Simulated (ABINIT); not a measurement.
# BN (R3m): a self-consistent loop beyond G0W0, cycle by cycle, part 2 of 2

Wanted: G0W0 and self-consistent gaps of BN (R3m), with the cost of the cycles.

ABINIT 10.8.3; LDA and many-body steps on it, plane waves. Known limits of the many-body steps: not at the basis limit.

So far. Step 10 (evGW, cycle 1): Against G0W0 in ABINIT (6×6×6 mesh, 16 bands, screening to 106.1 eV, Godby-Needs plasmon pole), the gap moves by +0.697 eV. Step 13 (evGW, cycle 2): Against the cycle before, the gap moves by +0.070 eV.

### 14. Screening, 6×6×6 mesh, 16 bands, screening to 106.1 eV

This step: RPA screening on LDA, plane waves, norm-conserving pseudopotentials.

Contents of run.abi:

```
acell 3*1.0 Angstrom
rprim 
  1.251121783212 0.722335498301 3.372934403305
  -1.251121783212 0.722335498301 3.372934403305
  -0.000000000000 -1.444670996678 3.372934403289
ntypat 2
znucl 5 7
natom 2
typat 1 2
xred 
  0.999671200000 0.999671200000 0.999671200000
  0.332761800000 0.332761800000 0.332761800000
pp_dirpath "pseudos"
pseudos "B.upf, N.upf"
ecut 36
ngkpt 6 6 6
nshiftk 1
shiftk 0 0 0
kptopt 1
chksymbreak 0
istwfk *1
occopt 1
irdwfk 1
optdriver 3
nband 16
ecuteps 3.9
inclvkb 2
awtr 1
symchi 1
gwcalctyp 10
mbpt_sciss 3.078 eV
nqptdm 1
qptdm 
  0 0 0
indata_prefix "in"
outdata_prefix "out"
tmpdata_prefix "tmp"
```

The run is started by

```sh
> OMP_NUM_THREADS=1 mpirun -n 4 abinit run.abi > log
```

The job ended after 1.8 s (4 MPI ranks of Arm Neoverse V2, shared host; peak memory 0.13 GiB; 6.8 s of CPU time).

Numbers from this step:

```yaml
eps_infinity_with_local_fields_on_this_mesh_along_the_program_s_q_direction: 3.140
the_same_without_local_fields: 3.350
plasma_frequency: 24.56 eV
plane_waves_in_the_screening_matrix: 41
```

This screening uses the functional's bands under a rigid shift, the mean opening of the cycle before.

### 15. Screening, 6×6×6 mesh, 16 bands, screening to 106.1 eV

This step: RPA screening on LDA from quasiparticle energies, plane waves, norm-conserving pseudopotentials.

run.abi, as its differences from that of step 14:

```diff
@@ -29,7 +29,37 @@
 symchi 1
+irdqps 1
 gwcalctyp 10
-mbpt_sciss 3.078 eV
-nqptdm 1
+nqptdm 31
 qptdm 
-  0 0 0
+  0.1666666667 0.0000000000 0.0000000000
+  0.3333333333 0.0000000000 0.0000000000
+  0.5000000000 0.0000000000 0.0000000000
+  0.1666666667 0.1666666667 0.0000000000
+  0.3333333333 0.1666666667 0.0000000000
+  0.5000000000 0.1666666667 0.0000000000
+  -0.3333333333 0.1666666667 0.0000000000
+  -0.1666666667 0.1666666667 0.0000000000
+  0.3333333333 0.3333333333 0.0000000000
+  0.5000000000 0.3333333333 0.0000000000
+  -0.3333333333 0.3333333333 0.0000000000
+  0.5000000000 0.5000000000 0.0000000000
+  0.1666666667 0.1666666667 0.1666666667
+  0.3333333333 0.1666666667 0.1666666667
+  0.5000000000 0.1666666667 0.1666666667
+  -0.3333333333 0.1666666667 0.1666666667
+  -0.1666666667 0.1666666667 0.1666666667
+  0.3333333333 0.3333333333 0.1666666667
+  0.5000000000 0.3333333333 0.1666666667
+  -0.3333333333 0.3333333333 0.1666666667
+  -0.1666666667 0.3333333333 0.1666666667
+  0.5000000000 0.5000000000 0.1666666667
+  -0.3333333333 0.5000000000 0.1666666667
+  -0.1666666667 0.5000000000 0.1666666667
+  -0.3333333333 -0.3333333333 0.1666666667
+  0.3333333333 0.3333333333 0.3333333333
+  0.5000000000 0.3333333333 0.3333333333
+  -0.3333333333 0.3333333333 0.3333333333
+  0.5000000000 0.5000000000 0.3333333333
+  -0.3333333333 0.5000000000 0.3333333333
+  0.5000000000 0.5000000000 0.5000000000
 indata_prefix "in"
```

Contents of mrgscr.stdin:

```
2
merged
q0_SCR
out_SCR
1
```

The run is started by

```sh
> OMP_NUM_THREADS=1 mpirun -n 4 abinit run.abi > log; mrgscr < mrgscr.stdin
```

Wall time 8.9 s (4 MPI ranks); peak memory 0.51 GiB; 35 s of CPU time.

Numbers from this step:

```
plasma frequency                    : 24.56 eV
plane waves in the screening matrix : 41
```

This screening reads the quasiparticle levels of the cycle before.

### 16. evGW, cycle 3

This step: evGW on LDA, plane waves, norm-conserving pseudopotentials.

run.abi, as its differences from that of step 15:

```diff
@@ -23,12 +23,10 @@
 irdwfk 1
-optdriver 3
+optdriver 4
 nband 16
-ecuteps 3.9
-inclvkb 2
-awtr 1
-symchi 1
-irdqps 1
 gwcalctyp 10
-nqptdm 31
-qptdm 
+ecutsigx 36
+symsigma 1
+nkptgw 32
+kptgw 
+  0.0000000000 0.0000000000 0.0000000000
   0.1666666667 0.0000000000 0.0000000000
@@ -64,2 +62,39 @@
   0.5000000000 0.5000000000 0.5000000000
+bdgw 
+  1 8
+  1 8
+  1 8
+  1 8
+  1 8
+  1 8
+  1 8
+  1 8
+  1 8
+  1 8
+  1 8
+  1 8
+  1 8
+  1 8
+  1 8
+  1 8
+  1 8
+  1 8
+  1 8
+  1 8
+  1 8
+  1 8
+  1 8
+  1 8
+  1 8
+  1 8
+  1 8
+  1 8
+  1 8
+  1 8
+  1 8
+  1 8
+ecuteps 3.9
+irdscr 1
+ppmodel 1
+irdqps 1
 indata_prefix "in"
```

The run is started by

```sh
> OMP_NUM_THREADS=1 mpirun -n 4 abinit run.abi > log
```

Run time: 52 s. Hardware: 4 MPI ranks; peak memory 1.5 GiB; 3.4 min of CPU time.

Numbers from this step:

```yaml
quasiparticle_gap_on_the_mesh: 6.570 eV
gap_of_the_density_functional_on_the_mesh: 4.132 eV
k_of_the_valence_top: -0.3333, 0.3333, 0
k_of_the_conduction_bottom: 0.5, 0.5, 0
least_direct_quasiparticle_gap_on_the_computed_points: 7.170 eV
```

Against the cycle before, the gap moves by +0.010 eV.

### 17. Side by side

Times are wall times on 4 MPI ranks of Arm Neoverse V2, shared host, good to a factor of about two. A run's time includes the screening step that it read.

| run | mesh | bands | screening cutoff (eV) | DFT gap (eV) | gap on the mesh (eV) | direct (eV) | ε∞ used | time |
| --- | --- | --- | --- | --- | --- | --- | --- | --- |
| G0W0 | 6×6×6 | 16 | 106.1 | 4.132 | 5.793 | 6.340 | 3.88 | 12 s |
| evGW0, cycle 1 | 6×6×6 | 16 | 106.1 | 4.132 | 6.126 | 6.706 | 3.88 | 59 s |
| evGW0, cycle 2 | 6×6×6 | 16 | 106.1 | 4.132 | 6.030 | 6.597 | 3.88 | 59 s |
| evGW0, cycle 3 | 6×6×6 | 16 | 106.1 | 4.132 | 6.029 | 6.597 | 3.88 | 59 s |
| evGW, cycle 1 | 6×6×6 | 16 | 106.1 | 4.132 | 6.490 | 7.087 | 3.25 | 61 s |
| evGW, cycle 2 | 6×6×6 | 16 | 106.1 | 4.132 | 6.560 | 7.160 | 3.15 | 61 s |
| evGW, cycle 3 | 6×6×6 | 16 | 106.1 | 4.132 | 6.570 | 7.170 | 3.14 | 62 s |

### 18. Outcome

```yaml
g0w0: 5.793 eV
evgw0_cycle_1: 6.126 eV
evgw0_cycle_2: 6.030 eV
evgw0_cycle_3: 6.029 eV
evgw_cycle_1: 6.490 eV
evgw_cycle_2: 6.560 eV
evgw_cycle_3: 6.570 eV
known_limits: not at the basis limit
```

**Reading.** Only the bands that the input lists are updated; the others, empty or deep, keep the functional's energies or take a rigid shift. The evGW loop starts from the last levels of evGW0, so its cycles and time come on top of those. evGW0 ends at 6.03 eV, +0.24 eV from G0W0, after 3 cycles that took 2.5 min beside the first screening; the last moved the gap by 0.001 eV. evGW ends at 6.57 eV, +0.78 eV from G0W0, after 3 cycles that took 3.1 min beside the first screening; the last moved the gap by 0.010 eV. The first cycle of evGW0 takes the full correction, without the factor Z, so it overshoots the one-shot value. Bands and cutoff are finite, so the gap is not at the basis limit. The miss can reach some tenths of an eV and take either sign; the mesh is an error of its own. A denser mesh or path gives a starting gap of 4.08 eV: the GW mesh misses a band edge, so its gaps are not the fundamental one. In the updated screening the q = 0 part is built from Kohn-Sham bands under a rigid shift, the other q from the quasiparticle levels.

[Paths, hosts, dates, memory and timing lines, banners, echoed tables and standing remarks are left out of the program output.]

[Logs are printed without paths, hosts, clocks, repeated set-up lines and the standing remarks that a program may print on its own settings, such as how far it seeks lower states.]

[Runs of the session that timed out or met a known fault of the program may be left out.]

[Hosts, paths, dates, database ids (printed as entryN), source tags and the programs' standing remarks are cut or masked in the printed files.]

[G0W0 gaps are taken among the corrected bands and points alone; a level outside them can change the order at an edge.]

[Where the unnamed code stands beside ABINIT at settings called matched, ABINIT's density can come from a denser mesh and the files from another edition; pairs whose starting gaps differed by over 0.03 eV were left out, so agreement reads better than it is.]
